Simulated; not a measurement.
# Bands by layer and vacuum level of the (100) face of wurtzite AlN (8-atom slab), part 3 of 3

Aim: the bands that angle-resolved photoemission would see on the (100) face of wurtzite AlN (8-atom slab), and the vacuum level.

DFT, PBEsol, plane-wave PAW, scalar-relativistic; PAW set soft_1.

So far, gap on the k-mesh (eV): step 2 (relaxation) 2.61.

## (3) Bands by layer (continued)

Shapes are the site's partial DOS without matrix elements, which overweights lines from ligand s bands. The intensity by emission energy less the core level's binding energy, zero at the valence-band maximum; read off at these points; 7 of 9 lines; values in % of the unpolarised maximum:

```
emission energy less the core level's binding energy (eV)  Al K-beta  Al K-beta, E along x  Al K-beta, E along y  Al K-beta, E along z  Al L2,3    N K  N K, E along x
                                                    -16.0       14.1                  17.3                  15.9                  9.02     8.69  0.194           0.195
                                                    -15.0       35.3                  43.4                  39.9                  22.5     27.3  0.345           0.326
                                                    -14.0       68.3                  88.3                  78.0                  38.5     40.6  0.575           0.522
                                                    -13.5       78.8                   103                  92.4                  40.8     39.3  0.688           0.561
                                                    -13.0       85.2                   112                   105                  39.4     37.3  0.845           0.586
                                                    -12.7       86.8                   115                   108                  37.4     36.0  0.930           0.614
                                                    -12.6       86.4                   115                   108                  36.4     35.1  0.945           0.622
                                                    -12.0       68.1                  95.1                  82.7                  26.5     23.3  0.822           0.600
                                                    -11.0       24.5                  34.1                  29.1                  10.3     6.66  0.507           0.505
                                                    -10.0       11.0                  14.5                  12.9                  5.53     3.17  0.546           0.620
                                                     -9.0       7.33                  9.04                  8.45                  4.50     2.36  0.753           0.896
                                                     -8.0       6.87                  7.72                  7.79                  5.09     2.55   1.22            1.50
                                                     -7.0       10.1                  10.2                  11.7                  8.29     4.72   2.67            3.43
                                                     -6.0       31.2                  30.0                  38.6                  24.9     29.6   13.5            19.0
                                                     -5.0       80.1                  71.6                  83.3                  85.4     98.3   45.5            55.0
                                                     -4.6       85.5                  72.2                  82.9                   101     94.4   48.4            56.5
                                                     -4.0       77.6                  64.0                  77.4                  91.5     68.5   43.0            49.7
                                                     -3.0       91.8                  93.6                  75.8                   106     46.1   55.9            64.4
                                                     -2.2       95.3                   106                  80.9                  98.6     35.3   69.4            88.6
                                                     -2.0       96.3                   106                  84.3                  99.1     33.7   75.3            91.6
                                                     -1.5       99.9                   100                  89.3                   110     29.4   95.4            98.2
                                                     -1.0       90.9                  81.2                  76.6                   115     20.2   97.0            93.5
                                                     -0.5       76.6                  52.9                  55.6                   121     10.8   92.1            61.1
                                                      0.0       50.3                  28.1                  34.0                  88.8     5.85   68.6            24.1
                                                      1.0       8.41                  6.27                  6.55                  12.4    0.844   3.69            2.35
```

The broadened DOS, unweighted empty DOS by E, zero at the valence-band maximum; read off at these points:

```
E (eV)  broadened DOS, unweighted empty DOS (states/eV/cell)
 -0.95                                                     0
 -0.75                                                     0
 -0.45                                                     0
 -0.25                                                     0
 -0.05                                                     0
  0.05                                                     0
  0.25                                                     0
  0.55                                                     0
  0.75                                                     0
  1.05                                                     0
  1.25                                                     0
  1.55                                                     0
  1.75                                                6.5e-5
  2.05                                               0.00371
  2.25                                                0.0224
  2.55                                                 0.114
  2.75                                                 0.233
  3.05                                                 0.471
  3.25                                                 0.584
  3.55                                                  1.16
  3.75                                                  2.54
  4.05                                                  4.24
  4.25                                                  3.35
  4.55                                                  1.66
  4.75                                                  1.16
  5.05                                                 0.492
  5.25                                                 0.633
  5.55                                                  2.28
  5.75                                                  3.88
  6.05                                                  5.18
  6.25                                                  5.29
```

The spectra weight each projected shell by its atomic cross section (Dirac–Hartree–Slater) and angular factor, for linear light with the analyser at 0° from the polarisation. Broadening, on top of any smearing of the DOS itself: a Gaussian of 0.45 eV and a Lorentzian of 0.2 eV plus 0.08 times the binding energy (full widths), Fermi edge at 77 K. Each atom is damped by exp[−depth/(λ cos θ)], θ = 30° from the normal, λ from the universal curve. Curves are cut 10 eV under the photon energy, above any shell that the free atom's threshold puts out of reach, or at the lower edge of the window: 11.2 eV at 21.2 eV, 16.9 eV at 40.8 eV, 16.9 eV at 1486.7 eV and 16.9 eV at 9251.7 eV. Dipole terms alone, which is rough above 3 keV; no background, satellites or final-state effects.

Share of each shell in the spectrum's area (%), by photon energy:

| shell | 21.2 eV | 40.8 eV | 1486.7 eV | 9251.7 eV |
| --- | --- | --- | --- | --- |
| Al 3s | 0.6 | 1.4 | 17.8 | 30.1 |
| Al 3p | 0.1 | 1.5 | 3.1 | 0.6 |
| N 2s | 0.0 | 12.4 | 73.6 | 68.7 |
| N 2p | 99.3 | 84.6 | 5.6 | 0.6 |

Regions along c: top from 9.4 to 14.1 Å, middle from 7.6 to 9.0 Å. The top region's edge passes close to a layer, so the weights are only a guide.

States with weight above 0.08 nearest the zero at X of the zone, within the window kept, -5.9 to 6.5 eV (levels that the program groups as degenerate share a row):

```csv
E (eV),"weight, total","weight, top","weight, middle"
-4.04,1.00,0.16,0.34
-3.86,1.00,0.41,0.09
-2.90,1.00,0.28,0.38
-2.41,1.00,0.42,0.08
-2.21,1.00,0.21,0.19
-2.02,1.00,0.46,0.02
-1.15,1.00,0.30,0.34
-0.53,1.00,0.38,0.11
-0.15,1.00,0.40,0.08
4.24,1.00,0.34,0.23
```

States with weight above 0.08 nearest the zero at Γ of the zone, within the window kept, -5.9 to 6.5 eV (levels that the program groups as degenerate share a row):

| E (eV) | weight, total | weight, top | weight, middle |
| --- | --- | --- | --- |
| -2.90 | 1.00 | 0.24 | 0.44 |
| -2.42 | 1.00 | 0.21 | 0.23 |
| -1.76 | 1.00 | 0.21 | 0.20 |
| -1.35 | 1.00 | 0.39 | 0.10 |
| -0.74 | 1.00 | 0.44 | 0.04 |
| -0.73 | 1.00 | 0.39 | 0.10 |
| -0.58 | 1.00 | 0.31 | 0.15 |
| -0.45 | 1.00 | 0.42 | 0.04 |
| -0.09 | 1.00 | 0.35 | 0.16 |
| 2.61 | 1.00 | 0.40 | 0.13 |

States with weight above 0.08 nearest the zero at Y of the zone, within the window kept, -5.9 to 6.5 eV (levels that the program groups as degenerate share a row):

| E (eV) | weight, total | weight, top | weight, middle |
| --- | --- | --- | --- |
| -4.69 | 2.00 | 0.48 | 0.73 |
| -3.35 | 2.00 | 0.61 | 0.41 |
| -1.99 | 2.00 | 0.37 | 0.48 |
| -1.76 | 2.00 | 0.67 | 0.31 |
| -0.78 | 2.00 | 0.91 | 0.04 |
| -0.38 | 2.00 | 0.78 | 0.23 |
| 3.81 | 2.00 | 0.88 | 0.15 |
| 5.83 | 2.00 | 0.38 | 0.91 |
| 6.41 | 2.00 | 0.80 | 0.15 |

States with weight above 0.08 nearest the zero at S of the zone, within the window kept, -5.9 to 6.5 eV (levels that the program groups as degenerate share a row):

```csv
E (eV),"weight, total","weight, top","weight, middle"
-5.70,2.00,0.46,0.51
-5.30,2.00,0.65,0.36
-2.16,2.00,0.61,0.67
-1.55,2.00,0.47,0.48
-1.42,2.00,0.81,0.19
-0.18,2.00,0.76,0.19
4.33,2.00,0.71,0.45
6.00,2.00,0.74,0.27
6.39,2.00,0.63,0.46
```

The largest force component on a free atom is 0.011 eV/Å, so the atoms are at rest for these settings too.

## (4) Results

```yaml
ionisation_potential: 5.77 eV
electron_affinity_kohn_sham: 3.18 eV
```

What this shows: The valence top of the (100) face of wurtzite AlN (8-atom slab) lies 5.77 eV below the vacuum and the lowest empty level 3.18 eV. The gap on the path is indirect, from a point between X and Γ to Γ. These regions are too coarse for a count of the upper face's surface states. At 21.2 eV the valence spectrum has its highest listed peaks within 10.8 eV at 0.3 eV (N 2p), 1.3 eV (N 2p) and 4.7 eV (N 2p). At 1486.7 eV the valence spectrum has its highest listed peaks within 13 eV at 4.8 eV (Al 3s) and 12.5 eV (N 2s). The shell named is the one with most of the intensity, cross sections included, not always the one with most states there. Where the k-mesh misses a band edge that the path finds, ionisation potential and affinity are moved to the path's edges (step: bands). The slab's own atoms span 3.5 Å, so bulk bands appear as a few quantum-well levels, and states of the two faces can mix. The affinity uses the Kohn–Sham gap, which is too small, so the true affinity is lower and the true ionisation potential usually higher.

What the underlying runs cost (PBEsol, AlN, 8 atoms, cutoff 420 eV), all on 4 threads of Intel Xeon at 2.50GHz (Skylake/Cascade Lake), shared host:

| run | k-mesh | wall time |
| --- | --- | --- |
| relaxation of atoms | 8×4×1 | 24 s |
| SCF, states at listed k-points and DOS | 8×6×1 | 20 s |

[Logs are printed without paths, hosts, clocks, repeated set-up lines and the standing remarks that a program may print on its own settings, such as how far it seeks lower states.]

[Hosts, paths, dates, database ids (printed as entryN), source tags and the programs' standing remarks are cut or masked in the printed files.]

[Maps of the electrostatic potential energy from the program leave out the sawtooth potential of an applied field or a dipole correction, so their vacuum need not be flat; work functions include it.]
